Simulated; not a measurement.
## The substitutional impurity I_N in GaN (F-43m) at charge +1

Aim: the structure, spin and electronic states of I_N in GaN (F-43m) with charge +1. The model is a cell of 54 host atoms with 1 N taken out and 1 I put in.

Program: an electronic-structure code. Level of theory: plane-wave PAW DFT, r2SCAN; relaxation and single points of a defect supercell at fixed charge in a uniform background. Results are calculated unless marked as measured.

**1. Set-up**

The cell holds 54 atoms: 27 Ga, 26 N and 1 I. Its edges and angles: a = 9.542 Å, b = 9.542 Å, c = 9.542 Å, α = 60.0°, β = 60.0°, γ = 60.0°. It derives from GaN (space group F-43m). Nearest the centre at fractional (0.417, 0.417, 0.417): I28 at 0.00 Å, Ga29 at 1.95 Å, Ga45 at 1.95 Å, Ga33 at 1.95 Å, Ga27 at 1.95 Å, N46 at 3.18 Å, N34 at 3.18 Å, N16 at 3.18 Å. The cell carries charge +1.

Structure file:

```xyz
54
Lattice="0.0000 6.7473 6.7473 6.7473 0.0000 6.7473 6.7473 6.7473 0.0000" Properties=species:S:1:pos:R:3 pbc="T T T"
Ga    0.0000    0.0000    0.0000
N     1.1245    1.1245    1.1245
Ga    2.2491    2.2491    0.0000
N     3.3736    3.3736    1.1245
Ga    4.4982    4.4982    0.0000
N     5.6227    5.6227    1.1245
Ga    2.2491    0.0000    2.2491
N     3.3736    1.1245    3.3736
Ga    4.4982    2.2491    2.2491
N     5.6227    3.3736    3.3736
Ga    6.7473    4.4982    2.2491
N     7.8718    5.6227    3.3736
Ga    4.4982    0.0000    4.4982
N     5.6227    1.1245    5.6227
Ga    6.7473    2.2491    4.4982
N     7.8718    3.3736    5.6227
Ga    8.9964    4.4982    4.4982
N    10.1209    5.6227    5.6227
Ga    0.0000    2.2491    2.2491
N     1.1245    3.3736    3.3736
Ga    2.2491    4.4982    2.2491
N     3.3736    5.6227    3.3736
Ga    4.4982    6.7473    2.2491
N     5.6227    7.8718    3.3736
Ga    2.2491    2.2491    4.4982
N     3.3736    3.3736    5.6227
Ga    4.4982    4.4982    4.4982
I     5.6227    5.6227    5.6227
Ga    6.7473    6.7473    4.4982
N     7.8718    7.8718    5.6227
Ga    4.4982    2.2491    6.7473
N     5.6227    3.3736    7.8718
Ga    6.7473    4.4982    6.7473
N     7.8718    5.6227    7.8718
Ga    8.9964    6.7473    6.7473
N    10.1209    7.8718    7.8718
Ga    0.0000    4.4982    4.4982
N     1.1245    5.6227    5.6227
Ga    2.2491    6.7473    4.4982
N     3.3736    7.8718    5.6227
Ga    4.4982    8.9964    4.4982
N     5.6227   10.1209    5.6227
Ga    2.2491    4.4982    6.7473
N     3.3736    5.6227    7.8718
Ga    4.4982    6.7473    6.7473
N     5.6227    7.8718    7.8718
Ga    6.7473    8.9964    6.7473
N     7.8718   10.1209    7.8718
Ga    4.4982    4.4982    8.9964
N     5.6227    5.6227   10.1209
Ga    6.7473    6.7473    8.9964
N     7.8718    7.8718   10.1209
Ga    8.9964    8.9964    8.9964
N    10.1209   10.1209   10.1209
```

The host's dielectric constants go in as inputs: 6.00 for the electrons alone, 10.56 with the ions, computed on the host (DFPT, PBEsol, on the r2SCAN cell), and a cell off the functional's own equilibrium shifts the ionic part.

The cell's shortest repeat is 9.5 Å.

Spin is on, and the cell's moment is fixed at 1 μB.

**2. Relaxation, r2SCAN**

Each atom starts 0.05 Å or so off its site in a random direction: a symmetric start keeps its symmetry, and would miss off-centre moves and Jahn–Teller distortions. Forces are taken on a 2×2×2 shifted mesh. The cell holds 1 electron fewer than the neutral one, with a uniform background that keeps it neutral on the whole. The electron count is odd, so at least one spin is unpaired; this run locks the moment at 1 μB.

Input file qp1_M1.relax/input.yaml:

```yaml
crystal:
  lattice:
    - [0.0, 6.74729083, 6.74729083]
    - [6.74729083, 0.0, 6.74729083]
    - [6.74729083, 6.74729083, 0.0]
  atoms:
    - { symbol: Ga, position: [0.0, 0.0, 0.0] }
    - { symbol: "N", position: [0.08333333, 0.08333333, 0.08333333] }
    - { symbol: Ga, position: [0.0, 0.0, 0.33333333] }
    - { symbol: "N", position: [0.08333333, 0.08333333, 0.41666667] }
    - { symbol: Ga, position: [0.0, 0.0, 0.66666667] }
    - { symbol: "N", position: [0.08333333, 0.08333333, 0.75] }
    - { symbol: Ga, position: [0.0, 0.33333333, 0.0] }
    - { symbol: "N", position: [0.08333333, 0.41666667, 0.08333333] }
    - { symbol: Ga, position: [0.0, 0.33333333, 0.33333333] }
    - { symbol: "N", position: [0.08333333, 0.41666667, 0.41666667] }
    - { symbol: Ga, position: [0.0, 0.33333333, 0.66666667] }
    - { symbol: "N", position: [0.08333333, 0.41666667, 0.75] }
    - { symbol: Ga, position: [0.0, 0.66666667, 0.0] }
    - { symbol: "N", position: [0.08333333, 0.75, 0.08333333] }
    - { symbol: Ga, position: [0.0, 0.66666667, 0.33333333] }
    - { symbol: "N", position: [0.08333333, 0.75, 0.41666667] }
    - { symbol: Ga, position: [0.0, 0.66666667, 0.66666667] }
    - { symbol: "N", position: [0.08333333, 0.75, 0.75] }
    - { symbol: Ga, position: [0.33333333, 0.0, 0.0] }
    - { symbol: "N", position: [0.41666667, 0.08333333, 0.08333333] }
    - { symbol: Ga, position: [0.33333333, 0.0, 0.33333333] }
    - { symbol: "N", position: [0.41666667, 0.08333333, 0.41666667] }
    - { symbol: Ga, position: [0.33333333, 0.0, 0.66666667] }
    - { symbol: "N", position: [0.41666667, 0.08333333, 0.75] }
    - { symbol: Ga, position: [0.33333333, 0.33333333, 0.0] }
    - { symbol: "N", position: [0.41666667, 0.41666667, 0.08333333] }
    - { symbol: Ga, position: [0.33333333, 0.33333333, 0.33333333] }
    - { symbol: I, position: [0.41666667, 0.41666667, 0.41666667] }
    - { symbol: Ga, position: [0.33333333, 0.33333333, 0.66666667] }
    - { symbol: "N", position: [0.41666667, 0.41666667, 0.75] }
    - { symbol: Ga, position: [0.33333333, 0.66666667, 0.0] }
    - { symbol: "N", position: [0.41666667, 0.75, 0.08333333] }
    - { symbol: Ga, position: [0.33333333, 0.66666667, 0.33333333] }
    - { symbol: "N", position: [0.41666667, 0.75, 0.41666667] }
    - { symbol: Ga, position: [0.33333333, 0.66666667, 0.66666667] }
    - { symbol: "N", position: [0.41666667, 0.75, 0.75] }
    - { symbol: Ga, position: [0.66666667, 0.0, 0.0] }
    - { symbol: "N", position: [0.75, 0.08333333, 0.08333333] }
    - { symbol: Ga, position: [0.66666667, 0.0, 0.33333333] }
    - { symbol: "N", position: [0.75, 0.08333333, 0.41666667] }
    - { symbol: Ga, position: [0.66666667, 0.0, 0.66666667] }
    - { symbol: "N", position: [0.75, 0.08333333, 0.75] }
    - { symbol: Ga, position: [0.66666667, 0.33333333, 0.0] }
    - { symbol: "N", position: [0.75, 0.41666667, 0.08333333] }
    - { symbol: Ga, position: [0.66666667, 0.33333333, 0.33333333] }
    - { symbol: "N", position: [0.75, 0.41666667, 0.41666667] }
    - { symbol: Ga, position: [0.66666667, 0.33333333, 0.66666667] }
    - { symbol: "N", position: [0.75, 0.41666667, 0.75] }
    - { symbol: Ga, position: [0.66666667, 0.66666667, 0.0] }
    - { symbol: "N", position: [0.75, 0.75, 0.08333333] }
    - { symbol: Ga, position: [0.66666667, 0.66666667, 0.33333333] }
    - { symbol: "N", position: [0.75, 0.75, 0.41666667] }
    - { symbol: Ga, position: [0.66666667, 0.66666667, 0.66666667] }
    - { symbol: "N", position: [0.75, 0.75, 0.75] }
  host:
    repeats: [3, 3, 3]
    atoms:
      - { symbol: Ga, position: [0.0, 0.0, 0.0] }
      - { symbol: "N", position: [0.25, 0.25, 0.25] }
total_charge: 1
basis:
  ecutwfc: 500
  xc_grid: 2
hamiltonian:
  xc: r2scan
  pseudopotentials: { kind: paw, paw: { folder: soft_1 } }
kpoints:
  mp_grid: { grid: [2, 2, 2], shift: [0.5, 0.5, 0.5] }
magnetization:
  spin_polarized: true
  initial_magnetization: 1
  spin_locking: { lock_magnetization: hard }
scf:
  occupations: { method: fixed }
  max_iter: 80
output:
  forces: true
  charged_corrections:
    epsilon: 6.0
    static_epsilon: 10.56
    defect_position: [0.416667, 0.416667, 0.416667]
relax:
  f_tol: 0.02
  max_steps: 80
  random_displacement: { amplitude: 0.05, seed: 4699 }
checkpoint:
  write: "../qp1_M1.relax.run"
  compress: false
  write_wavefunctions: true
  write_every: 100000
```

Started as:

```sh
> dft run input.yaml --threads 4 --pin off --max-ram 15073MiB --backend cpu --events-out ev --progress --plain --runs-dir out
```

Numbers of over 12 decimals in the logs are rounded to 6 here.

The log of the run:

```text
[... repeated set-up lines and file paths are left out, and long positions are rounded to six places ...]
Warning: This run holds its total moment fixed (magnetization.spin_locking.lock_magnetization: hard) and mixes its density by anderson or broyden (scf.mixing.algorithm, typed or taken by auto). [...]
Engine: dft, aarch64-unknown-linux-gnu
Pseudopotentials: kind: paw
Pseudopotential: Ga, paw, valence charge 13, recommended cutoff 500 eV (meta_gga), soft_1/Ga.paw
Pseudopotential: N, paw, valence charge 5, recommended cutoff 500 eV (meta_gga), soft_1/N.paw
Pseudopotential: I, paw, valence charge 17, recommended cutoff 500 eV (meta_gga), soft_1/I.paw
Functional definition: r2SCAN
  parameter k0 = 0.174
  parameter k1 = 0.065
  parameter a1 = 4.9479
  exchange = r2scan_x(k0 = k0, k1 = k1, a1 = a1)
  correlation = r2scan_c
Crystal: 54 atoms, lattice volume = 614.353 Å³
Basis set: ecut = 500 eV, 15593 PW (Γ), exchange–correlation on 144×144×144 points (8 copies of the dense FFT grid, shifted against one another)
Bands: 303, of which v1, the nominal top of the filled ones, is band 249 counted from 1 (248 counted from 0)
Symmetry: 1 space group operations
k-points: 4 of 8 (time reversal used)
Non-local potential: Ga, projectors of the file, l = 0: 2, l = 1: 2, l = 2: 3, l = 3: 1
Non-local potential: N, projectors of the file, l = 0: 2, l = 1: 2, l = 2: 1
Non-local potential: I, projectors of the file, l = 0: 2, l = 1: 2, l = 2: 2, l = 3: 1
PAW form: soft (Blöchl's): semilocal exchange-correlation on the pseudo side does not see the compensation charge
PAW frozen core: Ga, regenerated for the run's functional (the file was generated under x = pbe(κ = 0.804, μ = 0.219515), c = pbe(β = 0.066725))
PAW frozen core: N, regenerated for the run's functional (the file was generated under x = pbe(κ = 0.804, μ = 0.219515), c = pbe(β = 0.066725))
PAW frozen core: I, regenerated for the run's functional (the file was generated under x = pbe(κ = 0.804, μ = 0.219515), c = pbe(β = 0.066725))
PAW one-centre angular grid: Ga, 590 points (default); XC on 160 Gauss nodes
PAW one-centre angular grid: N, 302 points (default); XC on 160 Gauss nodes
PAW one-centre angular grid: I, 590 points (default); XC on 160 Gauss nodes
Initial density: superposition of atomic densities (chi_scale 0.1, normalization cell, long waves kept (reshape's long-wave potential 0.12 eV rms))
Starting moments: Σ|m| = 1 μB on 54 of 54 sites
Initial wavefunctions: pseudopotential atomic-orbital guess
Functional: x = r2scan, c = r2scan; τ floored in thin density (d = 2e-4 eV/Å³)
SCF iter   1: F=—  HF=-119907.803711 eV  |F-HF|=—  |Δ(HF+E_count)|=         —  Δρ=6.15e-2 (↑5.91e-2 ↓6.15e-2)  dr2=7.55e1  dr2_τ=1.94e0  dr2_m=2.60e-2  M=1.000 μB ∫|m|=1.036 μB  β_m=1.20  ethr=3.10e-3  ⟨swp⟩=5.0  Hψ=8376  notcnv=0  defer=414
preconditioner: auto → Resta (q_TF=auto, 2.634 Å⁻¹)  ε∞=4.3  [insulator: Δε(μ)=0.322 eV  Ē_g=18.105 eV  n_scr=168 (ndim 8)  ℏωp=33.1 eV  f_vac=0.000  ε∞_Penn≈4.3]
spin=Collinear: Resta preconditioning applied to the charge; magnetization (m = ρ↑ − ρ↓) channel mixes plain (no charge-response kernel on spin).
SCF iter   2: F=—  HF=-119894.985858 eV  |F-HF|=—  |Δ(HF+E_count)|=    1.28e1  Δρ=3.81e-2 (↑3.81e-2 ↓3.75e-2)  dr2=2.52e1  dr2_τ=1.11e-1  dr2_m=1.06e-2  M=1.000 μB ∫|m|=1.032 μB  β_m=1.20  ethr=3.10e-3  ⟨swp⟩=3.1  Hψ=4234  notcnv=0  defer=409  κ⁻¹=1.0e0(r=1)
SCF iter   3: F=—  HF=-119892.592251 eV  |F-HF|=—  |Δ(HF+E_count)|=    2.39e0  Δρ=1.80e-2 (↑1.71e-2 ↓1.80e-2)  dr2=4.23e0  dr2_τ=2.25e-2  dr2_m=7.97e-3  M=1.000 μB ∫|m|=1.043 μB  β_m=1.20  ethr=3.10e-3  ⟨swp⟩=3.1  Hψ=4267  notcnv=0  defer=416  κ⁻¹=7.2e-2(r=2)
SCF iter   4: F=—  HF=-119892.379679 eV  |F-HF|=—  |Δ(HF+E_count)|=   2.13e-1  Δρ=9.45e-3 (↑9.45e-3 ↓9.25e-3)  dr2=1.23e0  dr2_τ=1.14e-2  dr2_m=1.67e-3  M=1.000 μB ∫|m|=1.032 μB  β_m=1.20  ethr=8.52e-4  ⟨swp⟩=2.9  Hψ=2701  notcnv=0  defer=419  κ⁻¹=1.0e-2(r=3)
SCF iter   5: F=—  HF=-119892.287540 eV  |F-HF|=—  |Δ(HF+E_count)|=   9.21e-2  Δρ=2.43e-3 (↑2.43e-3 ↓2.23e-3)  dr2=7.04e-2  dr2_τ=4.70e-4  dr2_m=2.07e-3  M=1.000 μB ∫|m|=1.030 μB  β_m=1.20  ethr=2.47e-4  ⟨swp⟩=2.5  Hψ=4009  notcnv=0  defer=419  κ⁻¹=9.7e-4(r=4)
SCF iter   6: F=—  HF=-119892.318705 eV  |F-HF|=—  |Δ(HF+E_count)|=   3.12e-2  Δρ=1.97e-3 (↑1.92e-3 ↓1.97e-3)  dr2=4.04e-2  dr2_τ=2.21e-4  dr2_m=7.50e-5  M=1.000 μB ∫|m|=1.031 μB  β_m=1.20  ethr=1.42e-5  ⟨swp⟩=3.0  Hψ=4021  notcnv=0  defer=420  κ⁻¹=1.9e-4(r=5)
SCF iter   7: F=—  HF=-119892.348345 eV  |F-HF|=—  |Δ(HF+E_count)|=   2.96e-2  Δρ=6.04e-4 (↑6.04e-4 ↓5.68e-4)  dr2=4.35e-3  dr2_τ=2.38e-5  dr2_m=1.04e-4  M=1.000 μB ∫|m|=1.032 μB  β_m=1.20  ethr=8.13e-6  ⟨swp⟩=2.5  Hψ=4005  notcnv=0  defer=420  κ⁻¹=5.6e-5(r=6)
SCF iter   8: F=—  HF=-119892.348665 eV  |F-HF|=—  |Δ(HF+E_count)|=   3.20e-4  Δρ=2.18e-4 (↑2.11e-4 ↓2.18e-4)  dr2=5.33e-4  dr2_τ=4.89e-6  dr2_m=5.61e-6  M=1.000 μB ∫|m|=1.030 μB  β_m=1.20  ethr=8.75e-7  ⟨swp⟩=2.4  Hψ=4399  notcnv=0  defer=419  κ⁻¹=1.7e-5(r=7)
SCF iter   9: F=—  HF=-119892.349329 eV  |F-HF|=—  |Δ(HF+E_count)|=   6.64e-4  Δρ=1.04e-4 (↑1.04e-4 ↓1.01e-4)  dr2=1.06e-4  dr2_τ=9.95e-7  dr2_m=1.40e-6  M=1.000 μB ∫|m|=1.030 μB  β_m=1.20  ethr=1.07e-7  ⟨swp⟩=2.1  Hψ=3996  notcnv=0  defer=420  κ⁻¹=2.8e-6(r=8)
[...]
relax step  15: F+E_penalty+E_count = -119909.15088529 eV  Δ(F+E_penalty+E_count) = -9.116e-4 eV  max|allowed force component| = 3.149e-2 eV/Å  Δτ_max = 0.0074 Å  (8 SCF iters, dr2 threshold 6.76e-7 eV, accepted)
[...]
relax step  16: F+E_penalty+E_count = -119909.15126345 eV  Δ(F+E_penalty+E_count) = -3.782e-4 eV  max|allowed force component| = 7.315e-3 eV/Å  Δτ_max = 0.0052 Å  (8 SCF iters, accepted)
NSCF: frozen V_eff on 4 k-points
the band table was solved once a step of the walk had ended and its energy, with any forces and stress, was formed, with the checks that follow a solve (9447 applications of the Hamiltonian). They found nothing against the state; [...]
iter 1 solved again at ethr=5.00e-12 eV; its pass at ethr=3.10e-3 eV (dr2=2.48e-8 eV) is discarded
SCF iter   1: F=—  HF=-119909.151263 eV  |F-HF|=—  |Δ(HF+E_count)|=         —  Δρ=1.11e-6 (↑1.07e-6 ↓1.11e-6)  dr2=2.48e-8  dr2_τ=1.21e-10  dr2_m=3.21e-10  M=1.000 μB ∫|m|=1.101 μB  β_m=1.20  ethr=5.00e-12  ⟨swp⟩=1.0  Hψ=6744  notcnv=0
SCF iter   2: F=-119909.151263 eV  HF=-119909.151263 eV  |F-HF|=1.93e-8  |Δ(HF+E_count)|=   2.03e-8  Δρ=7.50e-7 (↑7.50e-7 ↓7.50e-7)  dr2=1.29e-8  dr2_τ=5.29e-11  dr2_m=2.82e-11  M=1.000 μB ∫|m|=1.101 μB  ethr=4.99e-12  ⟨swp⟩=3.2  Hψ=5514  notcnv=0
SCF 17 converged in 2 iterations: F = -119909.151263 eV  dr2 = 1.29e-8
NSCF: frozen V_eff on 4 k-points
the band table was solved once a step of the walk had ended and its energy, with any forces and stress, was formed, with the checks that follow a solve (7301 applications of the Hamiltonian). They found nothing against the state; [...]
SCF converged after 2 iterations
Stability not checked: this state was not tested for a lower state beside it, because the mixer in use, unlike msr1, does not test its closes by its own steps (another_mixer; see scf.mixing.algorithm and scf.lower_state_search)
Magnetization: 1.0000 μB (249.0000 up, 248.0000 down)
Absolute magnetization: 1.1066 μB (∫|ρ↑−ρ↓|, with the PAW one-centre terms)
Spin contamination: 0.0036 ħ² per cell (⟨S²⟩ above its minimum at these occupations)
Per-site moments (μB) at R_I (Å): [(0.00144725, 0.799078), (0.040746, 0.795775), (0.00515275, 0.797971), [... 51 left out ...]
Free energy (F): -119909.151263 eV
Harris-Foulkes:  -119909.151263 eV  (|F-HF|=1.93e-8)
Internal energy: -119909.151263 eV  (E = F + TS)
E sigma→0 (E₀):  -119909.151263 eV
Fermi energy:    12.751485 (↑ 12.772499, ↓ 9.988978) eV
--- Per-component energies (eV) ---
  E_band       = -505.439755
  E_kinetic    = 6545.285014
  E_local      = -39132.446859  (includes V_loc(G=0)·N_el)
  E_nonlocal   = -1350.632523
  E_hartree    = 24782.117310
  E_xc         = -3175.046896
  E_vxc        = -3822.538552  (∫ρ·V_xc dr)
  E_paw        = -62488.888769  (= ΣΔE_a)
  E_vpaw       = -12517.421886  (= ΣTr[D̂ρ^β])
  E_aug_tail   = -0.000080  (compensation charges beyond the density's cutoff)
  E_vtau       = 208.079449  (kinetic-family band-sum trace: ∫τ·v_τ [+ j·A + Jᵃ·Aᵃ] dr)
  E_ewald      = -45071.210102
  E_core_change = -18.328359  (= ΣΔE_core)
  E_smearing   = -0.000000  (= −TS)
  E_closure    = -0.000000  (closes the sum)
  E_deformation_potential = 18.657902  (in the stress; not in F)
  Σ components = -119909.151263   (vs F -119909.151263, Δ=0.00e0)
--- Forces (eV/Å), atoms counted from 1 ---
  atom   1  Ga    -0.00081014    -0.00039324    -0.00104667
  atom   2  N      0.00013437    -0.00096625    -0.00081362
  [... 9 atoms left out ...]
  atom  12  N     -0.00396960    -0.00330934     0.00228068
  [... 3 atoms left out ...]
  atom  16  N      0.00443114    -0.00532132     0.00029824
  [... 10 atoms left out ...]
  atom  27  Ga     0.00189964    -0.00330735     0.00397956
  atom  28  I     -0.00226246     0.00325414    -0.00223924
  atom  29  Ga     0.00212024    -0.00099424     0.00406759
  atom  30  N     -0.00368666    -0.00323062     0.00095908
  [... 2 atoms left out ...]
  atom  33  Ga     0.00252473    -0.00020737     0.00407333
  atom  34  N      0.00385756    -0.00150660     0.00345813
  [... 10 atoms left out ...]
  atom  45  Ga     0.00218515    -0.00547211     0.00350132
  atom  46  N      0.00092435    -0.00171706    -0.00464207
  [... 8 atoms left out ...]
  max |Σ_I F_I| component: 4.03e-3 eV/Å
--- Charged-cell corrections in eV (Makov–Payne, q = +1.000 e, ε = 10.560) ---
  F (periodic)     = -119909.151263  (uncorrected; the corrections below are reported, never added to it)
  E_corr1          = +0.231646  (monopole, q²α_M/2εL)
  F Makov-Payne    = -119908.919617  (F + E_corr1; no measured alignment; for a localised charge, not one spread in a band: unchecked)
  no potential alignment in this run, which stands beside a crystal: run the host's input off dft write-host-input, and read the two finished runs by dft place-levels (neither reads a slab, a wire or a sheet, whose cell leaves a vacuum)
--- Band table (eV; the first three rows and the last of 8) ---
  k-point 0 ↑: bands = ["-36.3442", "-36.3436", "-36.3232", "-36.3178", [... 295 left out ...] "19.5120", "19.6862", "20.1383", "20.2033"]
  k-point 1 ↑: bands = ["-36.3442", "-36.3436", "-36.3232", "-36.3178", [... 295 left out ...] "19.1916", "19.4218", "19.7783", "19.9248"]
  [... further k-points left out ...]
--- Relaxed structure (16 steps of the walk, 15 accepted, 0 SCFs on fresh bases) ---
  F+E_penalty+E_count = -119909.15126345 eV   max|allowed force component| = 7.315e-3 eV/Å
  atoms:
    - { symbol: Ga, position: [0.000133, -0.000898, -0.000691] }
    - { symbol: N, position: [0.081002, 0.085980, 0.080163] }
    [... 9 atoms left out ...]
    - { symbol: N, position: [0.078469, 0.416330, 0.753825] }
    [... 3 atoms left out ...]
    - { symbol: N, position: [0.073066, 0.749672, 0.421645] }
    [... 10 atoms left out ...]
    - { symbol: Ga, position: [0.314832, 0.310383, 0.313994] }
    - { symbol: I, position: [0.412473, 0.430474, 0.411593] }
    - { symbol: Ga, position: [0.314780, 0.310361, 0.726990] }
    - { symbol: N, position: [0.418314, 0.416340, 0.753820] }
    [... 2 atoms left out ...]
    - { symbol: Ga, position: [0.304106, 0.755379, 0.303257] }
    - { symbol: N, position: [0.422479, 0.749735, 0.421648] }
    [... 10 atoms left out ...]
    - { symbol: Ga, position: [0.727874, 0.310314, 0.313964] }
    - { symbol: N, position: [0.754648, 0.416341, 0.417489] }
    [... 8 atoms left out ...]
```

It took 29 min on 4 threads of Arm Neoverse V2, shared host; peak memory 6.2 GiB.

Relaxation path:

| step | energy less that of the first step (eV) | largest force component (eV/Å) |
| --- | --- | --- |
| 1 | 0.0000 | 13.7484 |
| 2 | -10.2448 | 6.1366 |
| 3 | -15.4602 | 2.3275 |
| 4 | -16.6407 | 0.3753 |
| 5 | -16.7014 | 0.1067 |
| 6 | -16.7042 | 0.0198 |
| 7 | -16.7042 | 0.0198 |
| 8 | -16.7044 | 0.0217 |
| 9 | -16.7087 | 0.1744 |
| 10 | -16.7234 | 0.4429 |
| 11 | -16.7557 | 0.3834 |
| 12 | -16.7358 | 0.4454 |
| 13 | -16.7956 | 0.1100 |
| 14 | -16.8002 | 0.0906 |
| 15 | -16.8011 | 0.0315 |
| 16 | -16.8015 | 0.0073 |

Relaxation step 12 was tried and not accepted.

The atoms that moved most (Å, from the sites as typed, ahead of the random displacement, the mean shift of all atoms taken out):

| atom | dx | dy | dz | length |
| --- | --- | --- | --- | --- |
| Ga33 | 0.401 | -0.402 | 0.401 | 0.695 |
| Ga45 | -0.281 | 0.281 | 0.257 | 0.473 |
| Ga29 | 0.257 | 0.280 | -0.280 | 0.473 |
| Ga27 | -0.280 | -0.257 | -0.280 | 0.472 |
| I28 | 0.064 | -0.064 | 0.065 | 0.111 |
| N32 | -0.072 | -0.037 | 0.037 | 0.089 |
| N16 | 0.037 | -0.037 | -0.072 | 0.089 |
| N34 | 0.037 | 0.071 | 0.037 | 0.089 |

The largest force component ends at 0.0073 eV/Å, within the tolerance of 0.02 eV/Å. The energy fell by 16.80 eV, counted from the randomly displaced start.

Neighbours of I28 at the end:

| atom | distance (Å) |
| --- | --- |
| Ga27 | 2.460 |
| Ga29 | 2.460 |
| Ga45 | 2.460 |
| Ga33 | 2.531 |
| N34 | 3.145 |
| N16 | 3.145 |
| N32 | 3.145 |
| N46 | 3.228 |
| N44 | 3.228 |
| N30 | 3.228 |
| N12 | 3.228 |
| N26 | 3.228 |
| N10 | 3.228 |

(Continued in part 2 of 2.)

[Logs are printed without paths, hosts, clocks, repeated set-up lines and the standing remarks that a program may print on its own settings, such as how far it seeks lower states.]

[Hosts, paths, dates, database ids (printed as entryN), source tags and the programs' standing remarks are cut or masked in the printed files.]

[A defect's name tells the site on which it was built; relaxed atoms can leave that site.]

[For some hosts the program warned that the k-mesh of the response run may be too coarse for force constants and the static dielectric constant; such warnings are not shown here.]
